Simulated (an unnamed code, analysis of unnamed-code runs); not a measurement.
# Si_Al (−1) in a 72-atom cell of AlN (P6_3mc), part 2 of 2

How does the lattice of AlN (P6_3mc) respond to Si_Al at charge −1, and which states lie at the filling edge? The model is a cell of 72 host atoms with 1 Al taken out and 1 Si put in.

unnamed code; plane-wave PAW DFT, PBE; relaxation and single points of a defect supercell at fixed charge in a uniform background.

So far: Set-up; Relaxing the atoms, PBE.

## Step 2: Relaxing the atoms, PBE (continued)

Level of this step: plane-wave PAW DFT, PBE; relaxation of all atoms of a defect supercell at fixed charge in a uniform background; PAW set soft_1 (unnamed code).

Step by step:

| step | energy less that of the first step (eV) | largest force component (eV/Å) |
| --- | --- | --- |
| 1 | 0.0000 | 2.2438 |
| 2 | -1.5084 | 1.4459 |
| 3 | -2.2728 | 0.3701 |
| 4 | -2.3122 | 0.1548 |
| 5 | -2.3160 | 0.0726 |
| 6 | -2.3166 | 0.0480 |
| 7 | -2.3174 | 0.0173 |
| 8 | -2.3176 | 0.0088 |

The atoms that moved most (Å, from the sites as typed, ahead of the random displacement, the mean shift of all atoms taken out):

| atom | dx | dy | dz | length |
| --- | --- | --- | --- | --- |
| N43 | 0.000 | -0.159 | 0.068 | 0.173 |
| Si34 | 0.000 | -0.143 | 0.053 | 0.153 |
| Al2 | 0.080 | 0.040 | 0.034 | 0.096 |
| Al26 | -0.080 | 0.039 | 0.034 | 0.095 |
| N11 | 0.042 | 0.071 | -0.015 | 0.084 |
| N35 | -0.042 | 0.071 | -0.014 | 0.084 |
| N40 | 0.000 | 0.010 | -0.060 | 0.061 |
| N3 | 0.000 | -0.027 | -0.033 | 0.043 |

The largest force component ends at 0.0088 eV/Å, within the tolerance of 0.01 eV/Å. The energy fell by 2.32 eV, counted from the randomly displaced start.

Neighbours of Si34 at the end:

| atom | distance (Å) |
| --- | --- |
| N35 | 1.798 |
| N11 | 1.798 |
| N40 | 1.808 |
| N43 | 1.883 |
| Al2 | 2.931 |
| Al26 | 2.932 |
| Al37 | 3.014 |
| Al13 | 3.014 |

## Step 3: Single point

Defect states can disperse in a cell of this size, so the energy is taken again at a 2×2×2 shifted mesh, on the relaxed structure. This run also reports how far each state near the gap is spread, and the spin density at the nuclei.

The sampling is now a 2×2×2 shifted mesh.

File qm1_M2.point/input.yaml:

```yaml
crystal:
  checkpoint: "../qm1_M2.relax_smeared.run"
  host: checkpoint
total_charge: -1
basis:
  ecutwfc: 420
  xc_grid: 2
hamiltonian:
  xc: pbe
  pseudopotentials: { kind: paw, paw: { folder: soft_1 } }
kpoints:
  mp_grid: { grid: [2, 2, 2], shift: [0.5, 0.5, 0.5] }
magnetization:
  spin_polarized: true
  initial_magnetization: 2
  spin_locking: { lock_magnetization: hard }
scf:
  occupations: { method: fermi_dirac, width: 0.01 }
  max_iter: 80
output:
  forces: true
  eigenvalues: true
  charged_corrections:
    epsilon: [4.49, 4.49, 4.72]
    static_epsilon: [8.15, 8.15, 9.65]
    defect_position: [0.444444, 0.555556, 0.499618]
  eigenstates: { localisation: true }
  populations: true
  efg: {}
  band_densities: [{ bands: [v1, v1] }, { bands: [c1, c1] }]
  write_density: true
  write_potential: true
  volumetric_format: npy
checkpoint:
  read: "../qm1_M2.relax_smeared.run"
  write: "../qm1_M2.point.run"
  compress: false
  write_wavefunctions: false
  write_every: 100000
```

Command:

```
> dft run input.yaml --threads 4 --pin off --max-ram 7536MiB --backend cpu --events-out ev --progress --plain --runs-dir out
```

Numbers of over 12 decimals in the logs are rounded to 6 here.

The program printed:

```text
[...]
crystal.checkpoint: the structure is that of <dir>, a `relax` run, at its step 8: its result, under pbe at a charge of -1 e; 72 atoms read, 0 with a starting moment; crystal.structure_sha256 for this input is
[...]
Crystal: 72 atoms, lattice volume = 766.132 Å³
Basis set: ecut = 420 eV, 14913 PW (Γ), exchange–correlation on 128×128×144 points (8 copies of the dense FFT grid, shifted against one another)
Bands: 218, of which v1, the nominal top of the filled ones, is band 145 counted from 1 (144 counted from 0)
Symmetry: 1 space group operations
[...]
k-points: 4 of 8 (time reversal used)
[...]
Stability of the state it starts from, as read at its close in the collinear treatment: not read negative (Ritz values of 1 − χ₀K, real part plus size of imaginary part, from 1.1 to 1.2, by its mixing steps under no symmetry); [...]
Starting moments: Σ|m| = 2 μB on 72 of 72 sites; this step starts from the density that it was given
[...]
iter 1 solved again at ethr=4.77e-5 eV; its pass at ethr=3.10e-3 eV (dr2=1.38e-1 eV) is discarded
SCF iter   1: F=—  HF=-33356.505871 eV  |F-HF|=—  |Δ(HF+E_count)|=         —  Δρ=2.32e-3 (↑2.32e-3 ↓1.99e-3)  dr2=1.46e-1  dr2_m=2.12e-3  M=2.000 μB ∫|m|=2.028 μB  β_m=0.30  ethr=4.77e-5  ⟨swp⟩=8.4  Hψ=11007  notcnv=0
[...]
spin=Collinear: Kerker preconditioning applied to the charge; magnetization (m = ρ↑ − ρ↓) channel mixes plain (no charge-response kernel on spin).
SCF iter   2: F=—  HF=-33356.483380 eV  |F-HF|=—  |Δ(HF+E_count)|=   2.25e-2  Δρ=1.42e-3 (↑1.42e-3 ↓1.18e-3)  dr2=5.84e-2  dr2_m=1.16e-3  M=2.000 μB ∫|m|=2.027 μB  β_m=0.50  ethr=4.77e-5  ⟨swp⟩=2.0  Hψ=2246  notcnv=0
[...]
SCF iter  14: F=-33356.474434 eV  HF=-33356.474434 eV  |F-HF|=2.66e-9  |Δ(HF+E_count)|=   1.11e-9  Δρ=2.57e-7 (↑2.57e-7 ↓1.81e-7)  dr2=3.70e-9  dr2_m=6.68e-11  M=2.000 μB ∫|m|=2.024 μB  ethr=4.26e-12  ⟨swp⟩=6.5  Hψ=7182  notcnv=0
SCF 1 converged in 14 iterations: F = -33356.474434 eV  dr2 = 3.70e-9
[...]
SCF converged after 14 iterations
[...]
Magnetization: 2.0000 μB (146.0000 up, 144.0000 down)
Absolute magnetization: 2.0241 μB (∫|ρ↑−ρ↓|, with the PAW one-centre terms)
[...]
Per-site moments (μB) at R_I (Å): [(0.00291466, 0.783378), (0.014092, 0.780813), (0.021129, 0.774632), [... 69 left out ...]
Free energy (F): -33356.474434 eV
[...]
Internal energy: -33356.470420 eV  (E = F + TS)
E sigma→0 (E₀):  -33356.472427 eV
Entropy (-TS):   -0.004013 eV (-0.056 meV/atom)
Fermi energy:    11.774411 (↑ 11.936833, ↓ 9.195167) eV
[...]
--- Forces (eV/Å), atoms counted from 1 ---
  atom   1  Al     0.00795892    -0.03966525     0.10779909
  atom   2  Al     0.08684617     0.11706653     0.06119985
  [... 8 atoms left out ...]
  atom  11  N     -0.30419575     0.05157665    -0.29202783
  [... 1 atom left out ...]
  atom  13  Al     0.04260282     0.07179349     0.00419535
  [... 12 atoms left out ...]
  atom  26  Al    -0.07469065     0.10184071     0.06503222
  [... 7 atoms left out ...]
  atom  34  Si    -0.00999590    -0.25887526     0.11560259
  atom  35  N      0.30280200     0.05322427    -0.28640410
  [... 1 atom left out ...]
  atom  37  Al    -0.06244492     0.04978408    -0.02178782
  [... 2 atoms left out ...]
  atom  40  N      0.01740776     0.17838323     0.26340142
  atom  41  Al     0.00529201     0.06171174     0.11705212
  [... 1 atom left out ...]
  atom  43  N     -0.00830644    -0.07083548    -0.04848471
  [... 29 atoms left out ...]
  max |Σ_I F_I| component: 1.11e-4 eV/Å
--- PAW observables at the nuclei: V_zz in 10²¹ V/m², potentials from the cell's mean, atoms counted from 1 ---
  [... 2 lines on atoms farther from the defect left out ...]
  atom   2  Al V_zz =    -0.751760   η = 0.8366   by run symmetry: allowed
            electrostatic potential = -1230.905835 V   contact ρ = 10126.276290 e/Å³   contact ρ_s (e/Å³): all electrons +0.390312, valence +0.398839
  [... 16 lines on atoms farther from the defect left out ...]
  atom  11  N  V_zz =    +1.859041   η = 0.2985   by run symmetry: allowed
[...]
atom  13  Al V_zz =    -0.822877   η = 0.6673   by run symmetry: allowed
[...]
atom  26  Al V_zz =    -0.749837   η = 0.8199   by run symmetry: allowed
[...]
atom  34  Si V_zz =    +0.664437   η = 0.7235   by run symmetry: allowed
[...]
atom  35  N  V_zz =    +1.856361   η = 0.3174   by run symmetry: allowed
[...]
atom  37  Al V_zz =    -0.809666   η = 0.6801   by run symmetry: allowed
[...]
atom  40  N  V_zz =    +1.920383   η = 0.3323   by run symmetry: allowed
[...]
atom  41  Al V_zz =    +0.941509   η = 0.1878   by run symmetry: allowed
[...]
atom  43  N  V_zz =    +2.359167   η = 0.0614   by run symmetry: allowed
[...]
F Makov-Payne    = n/a  (the rows are of the electrons' constant alone; dft place-levels tells what screens the charge)
[...]
--- Band table (eV; the first three rows and the last of 8) ---
[...]
[... further k-points left out ...]
--- Löwdin populations: 72 sites ---
  site symbol       q [e]    m [muB]
     0     Al      1.9431     0.0203
     1     Al      2.0176     0.1335
  [... 8 atoms left out ...]
    10      N      5.9534     0.0521
  [... 1 atom left out ...]
    12     Al      1.9436     0.0218
  [... 12 atoms left out ...]
    25     Al      2.0156     0.1304
  [... 7 atoms left out ...]
    33     Si      2.8297     0.2264
    34      N      5.9551     0.0556
  [... 1 atom left out ...]
    36     Al      1.9418     0.0190
  [... 2 atoms left out ...]
    39      N      5.9521     0.0361
    40     Al      1.9717     0.0469
  [... 1 atom left out ...]
    42      N      5.9536     0.0304
  [... 29 atoms left out ...]
  spilling = 0.008333 (of n_electrons = 290.000000)
--- Band densities, each state counted as filled ---
  window                                       electrons  max residual (eV)  cut levels
  bands: [v1, v1]                    1.000000 + 1.000000             1.4e-4           0
  bands: [c1, c1]                    1.000000 + 1.000000             1.2e-4           0
```

Elapsed: 2.2 min, on 4 threads of Arm Neoverse V2, shared host; peak memory 3.5 GiB; 8.2 min of CPU time.

Under PBE at a 2×2×2 shifted mesh the largest force component on this structure is 0.30 eV/Å, so it isn't at rest in these settings.

States next to the filling edge at the first k-point, on the run's own zero (eigenstates.tsv). The participation number counts the atoms that a state is spread over, of 72; bands count from 0.

| spin | band | energy (eV) | occupation | participation | largest share on | share |
| --- | --- | --- | --- | --- | --- | --- |
| down | 138 | 6.394 | 1.00 | 45.9 | N51 | 0.04 |
| down | 139 | 6.407 | 1.00 | 39.4 | N27 | 0.05 |
| down | 140 | 6.575 | 1.00 | 40.7 | N36 | 0.05 |
| down | 141 | 6.599 | 1.00 | 40.3 | N51 | 0.05 |
| down | 142 | 6.635 | 1.00 | 38.8 | N27 | 0.04 |
| down | 143 | 6.752 | 1.00 | 39.1 | N51 | 0.05 |
| down | 144 | 12.094 | 0.00 | 64.1 | Si34 | 0.03 |
| down | 145 | 12.139 | 0.00 | 66.3 | Si34 | 0.03 |
| down | 146 | 12.181 | 0.00 | 66.5 | N67 | 0.02 |
| down | 147 | 12.463 | 0.00 | 62.7 | Si34 | 0.04 |
| down | 148 | 12.497 | 0.00 | 67.4 | Al21 | 0.02 |
| up | 140 | 6.558 | 1.00 | 40.5 | N36 | 0.05 |
| up | 141 | 6.580 | 1.00 | 40.7 | N51 | 0.05 |
| up | 142 | 6.620 | 1.00 | 38.6 | N27 | 0.04 |
| up | 143 | 6.736 | 1.00 | 39.0 | N51 | 0.05 |
| up | 144 | 11.460 | 1.00 | 15.4 | Si34 | 0.17 |
| up | 145 | 11.931 | 0.65 | 54.6 | Al41 | 0.04 |
| up | 146 | 12.075 | 0.00 | 65.1 | N43 | 0.02 |
| up | 147 | 12.217 | 0.00 | 66.9 | Al30 | 0.02 |
| up | 148 | 12.341 | 0.00 | 61.8 | Al41 | 0.03 |
| up | 149 | 12.392 | 0.00 | 64.0 | Al58 | 0.03 |
| up | 150 | 12.514 | 0.00 | 65.5 | Al6 | 0.02 |

Valence electrons by atom (Löwdin), nearest atoms first, with the excess over far atoms of the same element, which can also hold differences between inequivalent host sites (the log counts sites from 0):

| atom | distance from the centre (Å) | electrons | excess |
| --- | --- | --- | --- |
| Si34 | 0.15 | 2.830 | - |
| N43 | 1.73 | 5.954 | -0.065 |
| N11 | 1.84 | 5.953 | -0.065 |
| N35 | 1.84 | 5.955 | -0.063 |
| N40 | 1.85 | 5.952 | -0.066 |
| Al2 | 3.05 | 2.018 | 0.071 |
| Al26 | 3.06 | 2.016 | 0.069 |
| Al41 | 3.06 | 1.972 | 0.025 |

The largest moments in the atoms' spheres: Si34 0.04, N35 0.04, N11 0.03, N40 0.03, N3 0.02, N27 0.02 μB.

Isotropic hyperfine couplings from the contact spin densities (Fermi contact term with core polarisation, no dipolar part), the largest:

| atom | isotope | distance from the centre (Å) | contact spin density (e/Å³) | A (MHz) |
| --- | --- | --- | --- | --- |
| Si34 | 29Si | 0.15 | 1.68 | -110.6 |
| Al45 | 27Al | 3.10 | 0.480 | 41.5 |
| Al2 | 27Al | 3.05 | 0.390 | 33.7 |
| N35 | 14N | 1.84 | 1.26 | 30.1 |
| N11 | 14N | 1.84 | 1.20 | 28.8 |
| N40 | 14N | 1.85 | 1.14 | 27.2 |
| Al26 | 27Al | 3.06 | 0.309 | 26.7 |
| N43 | 14N | 1.73 | 1.07 | 25.5 |
| Al10 | 27Al | 3.13 | 0.289 | 25.0 |
| Al58 | 27Al | 3.14 | 0.263 | 22.7 |

Spin density in the ac plane at fractional y = 0.556, through the centre, with atoms of Al and N and Si within 0.45 Å of it.

Ten even steps from '_' (-0.15 × 1e-2 e/Å³) to '@' (4.89 × 1e-2 e/Å³), each cell a mean:
```
____________________________________________________
____________________________________________________
______________________....__________________________
________________............________________________
____________........________....____________________
______________....__________________________________
____....______________________________......________
____::..____________==@@##::____________....________
____________________::**++..________________________
____________________________________________________
__________________............______________________
________________....::::..::..______________________
________..______....::::::::..______....____________
____..::--::..____..::::::::..____..::::::..________
____..::----::______........____..::----::..________
____....::--::..________________..::::::..__________
________....::....____________....::..______________
____________....________________..______..__________
____::==::____________..______________--==..________
____..::::____________....__________..::::..________
____________________________________________________
____________________________________________________
____________________________________________________
____________________________________________________
```
Columns run along a (9.4 Å), rows up along c (10.0 Å). Atoms in or near the plane, at fractional coordinates: Al at (0.11, 0.50), N at (0.11, 0.19), Al at (0.11, 0.00), N at (0.11, 0.69), Si at (0.44, 0.50), N at (0.45, 0.19), Al at (0.45, 0.00), N at (0.45, 0.68), Al at (0.78, 0.50), N at (0.78, 0.19), Al at (0.78, 0.00), N at (0.78, 0.69).

Electrostatic potential energy in the ac plane at fractional y = 0.556, through the centre, with atoms of Al and N and Si within 0.45 Å of it. With pseudopotentials it is smooth inside the atoms' cores, unlike the true potential.

Ten even steps from '0' (-35 eV) to '9' (11 eV), each cell a mean:
```
76897799977986799867986899
97666899986667999986667999
99889999999889999998889999
99999999999999999999999999
99999988899999988899999888
89778977789789877898789877
86103887884116877872027877
95002899982004999971017989
98436999996237999995359999
98778999997668999998789999
86676799973224899976767999
76997699961542799868986899
76897799972223899867986899
97666899986457999986667999
99889999999899999998889999
99999999999999999999999999
99999988899999988899999888
89778876788779877898789877
86104877784016877872027877
95002898982005988971017999
98436999996348999995359999
98778999998778999997779999
86676799976766899976767999
76997699967996799868986899
```
Columns run along a (9.4 Å; values clipped at the 3rd and 97th percentile), rows up along c (10.0 Å). Atoms in or near the plane, at fractional coordinates: Al at (0.11, 0.50), N at (0.11, 0.19), Al at (0.11, 0.00), N at (0.11, 0.69), Si at (0.44, 0.50), N at (0.45, 0.19), Al at (0.45, 0.00), N at (0.45, 0.68), Al at (0.78, 0.50), N at (0.78, 0.19), Al at (0.78, 0.00), N at (0.78, 0.69).

Valence density in the ac plane at fractional y = 0.556, through the centre, with atoms of Al and N and Si within 0.45 Å of it. It is the smooth field of the valence electrons, not physical close to the nuclei.

Ten even steps from '0' (0.1 e/Å³) to '9' (3.4 e/Å³), each cell a mean:
```
00000011100000011100000111
00000011100000011000000011
00000000000000000000000000
00000000000000000000000000
00000000000000000000000000
01221000001221000012321000
13785100014873100026862000
14996100016994100038983000
02553100013652000014641000
00111000001221000001110000
00000000000000000000000000
00000000000000000000000000
00000011110001111100000111
00000011110000111100000111
00000000000000000000000000
00000000000000000000000000
00000000000000000000000000
01221000001221000012321000
14785100015873100026862000
14996100016994100037983000
02553100013652000014641000
00111000001110000001110000
00000000000000000000000000
00000000000000000000000000
```
Columns run along a (9.4 Å), rows up along c (10.0 Å). Atoms in or near the plane, at fractional coordinates: Al at (0.11, 0.50), N at (0.11, 0.19), Al at (0.11, 0.00), N at (0.11, 0.69), Si at (0.44, 0.50), N at (0.45, 0.19), Al at (0.45, 0.00), N at (0.45, 0.68), Al at (0.78, 0.50), N at (0.78, 0.19), Al at (0.78, 0.00), N at (0.78, 0.69).

From the caveats of place-levels on the PBE run of this state at a 2×2×2 shifted mesh, each cut to its opening words:

- charge −1 (2 μB): it parts from the run at its places by a charge that spreads by about 2.9 Å along one vector (1.4 Å or more is wide), by its potential at epsilon [4.49, 4.49, [...]
- charge −1 (2 μB): the host's ions (past the first shell or, of a walk that freed a part, those that it held) aren't shown at rest: they stand up to 0.096 Å off their sites, 0.28 [...]
- charge −1 (2 μB): its moments are held at its close (magnetization.spin_locking), by a field of 0.159 eV a Bohr magneton, and its energy and levels are of the state that this [...]

## Step 4: Summary of results

- charge: −1
- total moment: 2.00 μB, locked in the input
- energy over the lowest state of this charge, uncorrected: 0.10 eV
- energy gained in the first finished relaxation of this state as set up: 2.32 eV, from the randomly displaced start
- largest displacement from the ideal sites: 0.17 Å
- neighbours of Si34: N 1.80, N 1.80, N 1.81, N 1.88, Al 2.93, Al 2.93 Å
- move of Si34 off its site: 0.15 Å
- states at the filling edge: filled in part

At charge −1 the cell relaxes by 2.32 eV from its start (a figure that depends in part on that start) in its first finished relaxation; after the last one (PBE) atoms stand up to 0.17 Å from the ideal sites. place-levels (PBE) holds charge −1 at 0 μB (lowest) and 2 μB (0.14 eV over the lowest), and puts (0/−1) at 4.02 eV (with band filling) above the valence top, with a gap of 4.02 eV. Another run of this charge, with another spin or start, lies 0.10 eV lower under PBE at a 2×2×2 shifted mesh, a margin that sampling or further relaxation can turn. The energy fell by 2.318 eV from the randomly displaced start; against the sites as typed, N43 ends farthest off, by 0.17 Å, once the mean shift is taken out. Under PBE at a 2×2×2 shifted mesh, some levels at the filling edge are filled in part, under a smearing of 0.01 eV. Under PBE the spin or a carrier reads as spread out; as far as it is, those hyperfine couplings shrink as the cell grows and aren't those of a centre alone. Limits: PBE makes the gap too small and tends to spread out bound carriers; force components of up to 0.30 eV/Å remain in a run at the final settings.

[Logs are printed without paths, hosts, clocks, repeated set-up lines and the standing remarks that a program may print on its own settings, such as how far it seeks lower states.]

[Hosts, paths, dates, database ids (printed as entryN), source tags and the programs' standing remarks are cut or masked in the printed files.]

[A defect's name tells the site on which it was built; relaxed atoms can leave that site.]

[For some hosts the program warned that the k-mesh of the response run may be too coarse for force constants and the static dielectric constant; such warnings are not shown here.]
